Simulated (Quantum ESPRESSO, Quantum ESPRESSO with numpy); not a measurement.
## PbSe (Clausthalite): strain of the first free axis against imposed strain, fitted and tested on a withheld row

System: PbSe (Clausthalite), 1 Pb and 1 Se in the cell. From the study “PbSe (Clausthalite) under biaxial strain, [001] free”.

Method: DFT PBE, scalar-relativistic, plane waves, SSSP efficiency pseudopotentials (Quantum ESPRESSO 7.5). Settings shared by all rows: cutoff 45 Ry, 8×8×8 k-mesh, Gaussian occupations. Under compression the gap changes by -63 meV for each per cent of compression (line through 5 points, worst residual 3 meV). Under tension the gap changes by +41 meV for each per cent of tension (line through 5 points, worst residual 3 meV). Semilocal functionals usually give gaps that are too small, and light masses that are too light along with them. Spin–orbit coupling is left out, which can shift and split bands of the heavier elements.

In-plane strain imposed, axis [001] free.

Results; the value marked ? is withheld:

```tsv
imposed strain	strain of the first free axis
-0.02	0.00450
-0.015	0.00341
-0.01	0.00234
-0.005	?
0	0.00015
0.005	-0.00087
0.01	-0.00192
0.015	-0.00297
0.02	-0.00401
```

Fit the rows given and predict the strain of the first free axis at imposed strain = -0.005.

**Law.** Within linear elasticity a free axis answers in proportion to the imposed strain x; a constant takes up the residual stress of the start and a quadratic term the anharmonic part. In symbols, η = c0 + c1 x + c2 x².

**Fit.** Least squares on 8 rows gives c0 = 1.7961e-4, c1 = -0.212725 and c2 = 0.17407.

```tsv
imposed strain	computed	fit	computed − fit
-0.02	0.00450	0.004504	-0.000004
-0.015	0.00341	0.003410	0.000000
-0.01	0.00234	0.002324	0.000016
0	0.00015	0.000180	-0.000030
0.005	-0.00087	-0.000880	0.000010
0.01	-0.00192	-0.001930	0.000010
0.015	-0.00297	-0.002972	0.000002
0.02	-0.00401	-0.004005	-0.000005
```

The ratio is c1 = -0.213, which is −2C12/C11.

**Prediction.** At imposed strain = -0.005 the law predicts 0.001248. The computed value is 0.00125, within one unit of its last digit of the prediction. The row lies between fitted rows, so this is an interpolation. The miss is of the size of the rounding of the printed values.

Wall times in the study that this comes from, which may hold more runs than are used here (Quantum ESPRESSO's pw.x, PBE, PbSe, 2 atoms, cutoff 45 Ry), all on 4 MPI ranks of Arm Neoverse V2, shared host:

| run | k-mesh | dense mesh | runs | wall time |
| --- | --- | --- | --- | --- |
| SCF | 6×6×6 | – | 1 | 5 s |
| cell relaxation | 8×8×8 | – | 1 | 86 s |
| SCF | 8×8×8 | – | 20 | 8.9 to 15 s each |
| states at fixed density | 12×12×12 | 12×12×12 | 9 | 36 to 39 s each |
| bands at fixed density | – | – | 22 | 5.6 to 38 s each |

Each time is that of one step. Some steps read the files of earlier runs, which need not all be listed here.

[Launcher and loader lines and one remark on files are left out of these logs.]

[Logs are printed without paths, hosts, clocks, repeated set-up lines and the standing remarks that a program may print on its own settings, such as how far it seeks lower states.]

[Hosts, paths, dates, database ids (printed as entryN), source tags and the programs' standing remarks are cut or masked in the printed files.]
